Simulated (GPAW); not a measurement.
# Cr L₃ ELNES/XANES of MgCr2O4 (Fd-3m) from DFT, part 3 of 3

What does one-electron theory with a core hole give for the Cr L₃ edge of MgCr2O4 (Fd-3m)?

GPAW 26.7.0; X-ray absorption from dipole matrix elements to empty bands, plane-wave PAW LDA+U.

So far. Step 5 (Spectrum with FCH, Cr atom 1): The hole costs E(hole) − E(ground) = 570.79 eV, and the lowest empty level of the hole cell on the spectrum's mesh lies at 5.78 eV, which puts the zero at 576.57 eV. With the free-atom term of -3.23 eV for this edge, the photon energy is 573.34 eV. Step 6 (Excitation energy, Cr atom 1): The total-energy difference is 577.02 eV. With the free-atom term of -3.23 eV for this edge, the photon energy is 573.79 eV.

## (7) Spectrum with HCH, Cr atom 1

The holes are 5.9 Å apart. The data set carries half a charge, which charge=0 leaves uncompensated but for the background. Half a hole is Slater's transition state, a compromise that weakens the attraction. After the field has converged, empty bands are computed with the density fixed and the dipole matrix elements are summed.

Changed against the first core-hole run: core hole from full to half.

Contents of xas.py:

```python
import numpy as np
from ase import Atoms
from ase.parallel import parprint, paropen
from gpaw import GPAW, PW, FermiDirac, Mixer, MixerDif, setup_paths
from gpaw.test import gen
setup_paths.insert(0, '.')
gen('Cr', name='hch2p', xcname='LDA', corehole=(2, 1, 0.5), write_xml=True)
from gpaw.mpi import world
world.barrier()

atoms = Atoms('Cr4Mg2O8',
    cell=[[0, 4.1644, 4.1644],
     [4.1644, 0, 4.1644],
     [4.1644, 4.1644, 0]],
    scaled_positions=[[0.125, 0.625, 0.125],
     [0.125, 0.125, 0.625],
     [0.625, 0.125, 0.125],
     [0.125, 0.125, 0.125],
     [0.75, 0.75, 0.75],
     [0.5, 0.5, 0.5],
     [0.886285, 0.886285, 0.341145],
     [0.363715, 0.908855, 0.363715],
     [0.886285, 0.886285, 0.886285],
     [0.908855, 0.363715, 0.363715],
     [0.886285, 0.341145, 0.886285],
     [0.363715, 0.363715, 0.908855],
     [0.341145, 0.886285, 0.886285],
     [0.363715, 0.363715, 0.363715]],
    magmoms=[3.0, -3.0, 3.0, -3.0, 0.0, 0.0, 0.0, 0.0, 0.0, 0.0, 0.0, 0.0, 0.0, 0.0],
    pbc=True)
atoms.calc = calc = GPAW(legacy_gpaw=True, mode=PW(500), xc='LDA', setups={'Cr': ':d,3', 0: 'hch2p:d,3'},
    kpts={'size': (3, 3, 3), 'gamma': True}, occupations=FermiDirac(0.02),
    charge=0, mixer=MixerDif(0.05, 8, 50), maxiter=150,
    convergence={'density': 0.0001}, txt='scf.txt')
energy = atoms.get_potential_energy() + calc.get_reference_energy()
ef = calc.get_fermi_level()
out = dict(energy=energy, fermi=ef, forces=atoms.get_forces().tolist(), magmoms=atoms.get_magnetic_moments().tolist())
parprint(f'all-electron energy {energy:.4f} eV, Fermi level {ef:.4f} eV')
ev = np.array([[calc.get_eigenvalues(k, s) for k in range(len(calc.get_ibz_k_points()))] for s in range(calc.get_number_of_spins())])
out['homo'], out['lumo'], out['counts'] = ev[ev < ef].max(), ev[ev > ef].min(), sorted(set((ev < ef).sum((0, 2)).tolist()))
out['filled'] = (ev[:, 0] < ef).sum(1).tolist()

from ase.units import Ha
from gpaw.xas import dipole_matrix_elements
nb = int(calc.get_number_of_electrons() / 2) + 109
top, nb = nb, nb + 8 + nb // 12
nscf = calc.fixed_density(kpts={'size': (3, 3, 3), 'gamma': True}, nbands=nb,
    convergence={'bands': top, 'eigenstates': 1e-5}, maxiter=60, txt='nscf.txt')
cell = atoms.cell.array
ops = [cell.T @ U.T @ np.linalg.inv(cell.T) for U in nscf.wfs.kd.symmetry.op_scc]
filled = [46, 46]  # bands filled in the ground state, by spin
E = np.arange(-6, 34, 0.1)
fwhm = np.interp(E, [4, 25], [0.9, 3.5])
Y, X, zero, highest = 0, 0, 1e9, 1e9
for spin in range(nscf.get_number_of_spins()):
    wfs = nscf.wfs
    A = dipole_matrix_elements(wfs.setups[0])
    eps = np.zeros((wfs.kd.nibzkpts, nb))
    d = np.zeros((3, A.shape[1], wfs.kd.nibzkpts, nb), complex)
    for kpt in wfs.kpt_u:
        if kpt.s == spin and 0 in kpt.P_ani:
            eps[kpt.k] = kpt.eps_n * Ha
            d[:, :, kpt.k] = (kpt.weight * wfs.nspins / 2) ** 0.5 * np.inner(A, kpt.P_ani[0])
    world.sum(eps)
    world.sum(d)
    T = np.einsum('amkn,bmkn->abkn', d, d.conj()).real
    T = sum(np.einsum('ai,ijkn,bj->abkn', R, T, R) for R in ops) / len(ops)
    empty = np.ones_like(eps, bool) & (np.arange(nb) >= filled[spin])
    zero, highest = min(zero, eps[empty].min()), min(highest, eps[:, top - 1].min())
    lines = [(eps, T, empty)] if spin == 0 else lines + [(eps, T, empty)]
for eps, T, empty in lines:
    f = np.einsum('aakn->akn', T).reshape(3, -1)
    x = eps.ravel() - zero
    w = np.interp(x, E, fwhm) / 2.35482
    g = np.exp(-0.5 * ((E[:, None] - x) / w) ** 2) / (w * (2 * np.pi) ** 0.5)
    Y = Y + (f * empty.ravel()) @ g.T
    X = X + (f * ~empty.ravel()) @ g.T
out.update(E=E.round(2).tolist(), xas=Y.tolist(), xes=X.tolist(), zero=zero, valid=highest - zero, nk=len(eps), nb=nb)
for i in range(0, len(E), 10):
    parprint(f'{E[i]:7.2f}', *(f'{v:10.3e}' for v in Y[:, i]))
import json
with paropen('out.json', 'w') as f:
    json.dump(out, f)
```

The run is started by

```console
$ OMP_NUM_THREADS=1 mpirun -n 4 gpaw python xas.py
```

Numbers of over 12 decimals in the logs are rounded to 6 here.

The program printed:

```text
Input parameters:
  convergence: {density: 0.0001}
  kpts: {gamma: True,
         size: (3, 3, 3)}
  maxiter: 150
  mixer: {backend: pulay,
          beta: 0.05,
          method: difference,
          nmaxold: 8,
          weight: 50}
  mode: {ecut: 500.0,
         name: pw}
  occupations: {fixmagmom: False,
                name: fermi-dirac,
                width: 0.02}
  setups: {0: hch2p:d,3,
           Cr: :d,3}

[...]
4s:      -0.280372    -0.280440
4p:      -0.140548    -0.140575
3d:      -0.321927    -0.322424
*f:                    0.025116
-------------------------------
all-electron energy -141020.8225 eV, Fermi level 5.6894 eV
  -6.00  1.450e-57  1.450e-57  6.767e-58
  -5.00  3.428e-41  3.428e-41  1.724e-41
  -4.00  8.812e-28  8.812e-28  4.850e-28
  -3.00  2.493e-17  2.493e-17  1.532e-17
[...]
32.00  4.038e-04  4.038e-04  4.032e-04
  33.00  4.541e-04  4.541e-04  4.536e-04
[key lines of the parts left out:]
Converged after 45 iterations.
Dipole moment: (-4.540652, -4.493516, -4.538411) |e|*Ang
Free energy:   -122.361863
Fermi level: 5.68944
```

Elapsed: 2.4 min, on 4 MPI ranks of Arm Neoverse V2, shared host; peak memory 0.45 GiB; 9.6 min of CPU time.

| E (eV) | first run | this run |
| --- | --- | --- |
| -2.0 | 0.00 | 0.00 |
| -1.0 | 0.03 | 0.03 |
| 0.0 | 2.48 | 2.69 |
| 1.0 | 9.44 | 7.03 |
| 2.0 | 5.61 | 5.42 |
| 3.0 | 0.68 | 1.80 |
| 4.0 | 0.21 | 0.13 |
| 5.0 | 0.06 | 0.07 |
| 6.0 | 0.04 | 0.14 |
| 7.0 | 0.09 | 0.08 |
| 8.0 | 0.06 | 0.05 |
| 9.0 | 0.04 | 0.10 |
| 10.0 | 0.08 | 0.15 |
| 11.0 | 0.13 | 0.31 |
| 12.0 | 0.27 | 0.39 |
| 13.0 | 0.37 | 0.35 |
| 14.0 | 0.32 | 0.37 |
| 15.0 | 0.29 | 0.32 |
| 16.0 | 0.27 | 0.24 |
| 17.0 | 0.22 | 0.19 |
| 18.0 | 0.19 | 0.21 |
| 19.0 | 0.21 | 0.27 |
| 20.0 | 0.27 | 0.35 |
| 21.0 | 0.34 | 0.41 |
| 22.0 | 0.39 | 0.42 |
| 23.0 | 0.41 | 0.40 |
| 24.0 | 0.39 | 0.36 |
| 25.0 | 0.35 | 0.31 |
| 26.0 | 0.31 | 0.27 |
| 27.0 | 0.28 | 0.24 |
| 28.0 | 0.26 | 0.21 |
| 29.0 | 0.24 | 0.21 |
| 30.0 | 0.23 | 0.24 |
| 31.0 | 0.27 | 0.33 |

Against the first run the r.m.s. difference is 20 %. The highest intensity below 24 eV goes from 1.2 eV (9.83) to 1.3 eV (7.96).

## (8) With and without the hole

Both curves are counted from their own zero, so only the shift of weight within the empty states shows.

| E (eV) | no hole | FCH |
| --- | --- | --- |
| -2.0 | 0.00 | 0.00 |
| -1.0 | 0.01 | 0.03 |
| 0.0 | 2.09 | 2.48 |
| 1.0 | 5.01 | 9.44 |
| 2.0 | 5.77 | 5.61 |
| 3.0 | 3.12 | 0.68 |
| 4.0 | 0.41 | 0.21 |
| 5.0 | 0.45 | 0.06 |
| 6.0 | 0.08 | 0.04 |
| 7.0 | 0.10 | 0.09 |
| 8.0 | 0.12 | 0.06 |
| 9.0 | 0.24 | 0.04 |
| 10.0 | 0.38 | 0.08 |
| 11.0 | 0.33 | 0.13 |
| 12.0 | 0.31 | 0.27 |
| 13.0 | 0.33 | 0.37 |
| 14.0 | 0.28 | 0.32 |
| 15.0 | 0.22 | 0.29 |
| 16.0 | 0.19 | 0.27 |
| 17.0 | 0.23 | 0.22 |
| 18.0 | 0.30 | 0.19 |
| 19.0 | 0.38 | 0.21 |
| 20.0 | 0.44 | 0.27 |
| 21.0 | 0.45 | 0.34 |
| 22.0 | 0.42 | 0.39 |
| 23.0 | 0.36 | 0.41 |
| 24.0 | 0.31 | 0.39 |
| 25.0 | 0.26 | 0.35 |
| 26.0 | 0.22 | 0.31 |
| 27.0 | 0.20 | 0.28 |
| 28.0 | 0.21 | 0.26 |
| 29.0 | 0.26 | 0.24 |
| 30.0 | 0.34 | 0.23 |

With each curve scaled to its own mean, the area from −2 to 6 eV with the hole is 18.1 against 17.0, and the centre of weight from −1 to 20 eV moves by -0.9 eV; the shape changes all the same, by 46 % r.m.s.

## (9) Summary of results

```yaml
absorber_and_edge: Cr L₃, atom 1 of the ground-state input (counted from 1)
surroundings: 6 O at 1.99 Å (octahedral, site symmetry -3m)
highest_intensity_below_24_ev: 1.2 eV above the zero, height 9.83
photon_energy_of_the_zero_with_the_added_terms: 573.3 eV (raw 576.6 eV; uncertain by a few eV)
```

**Reading.** The Cr L₃ edge of atom 1, with 6 O at 1.99 Å (octahedral, site symmetry -3m), has its highest intensity of the first 24 eV at 1.2 eV above the zero, near 575 eV in photon energy (uncertain by a few eV), 9.8 times the mean level of the first 20 eV (Gaussian full width 0.9 eV up to 4 eV, rising linearly to 3.5 eV at 25 eV). With each curve scaled to its own mean, the area from −2 to 6 eV with the hole is 18.1 against 17.0, and the centre of weight from −1 to 20 eV moves by -0.9 eV; the shape changes all the same, by 46 % r.m.s. The neutral-cell energy lies +0.5 eV from the charged-cell zero, a gap made of the charged-cell error and of where the added electron settles. Changing the core hole from full to half alters the shape by 20 % r.m.s., a modest effect on the whole. The hole lies in one spin channel, while the script sums the empty states of both and takes the lower zero; where the two channels are split, this blurs and shifts the curve. One-electron theory leaves out the 2p–3d multiplets that shape measured L edges of 3d elements, and the L₂ edge isn't added. The spins start antiferromagnetically in a simple order, which needn't be the measured one; gap and edge can depend on it. The holes are only 5.9 Å apart, so the shape is probably not converged with cell size; no larger cell was run here. The mesh is coarse (0.44 Å⁻¹ between points), so small maxima may be mesh ripples. The structure is a published determination, not relaxed.

[Banner, clock and machine lines of the logs are left out without a mark of their own.]

[Logs are printed without paths, hosts, clocks, repeated set-up lines and the standing remarks that a program may print on its own settings, such as how far it seeks lower states.]

[Hosts, paths, dates, database ids (printed as entryN), source tags and the programs' standing remarks are cut or masked in the printed files.]

[Lists of maxima count a maximum above −3 eV only where it reaches 4 % of the highest in the window and stands out from its surroundings by 2 % of it (1.5 % where it reaches 55 %); shoulders and weaker maxima are passed over, and of the rest the first, up to two pre-edge ones and the few strongest are named.]
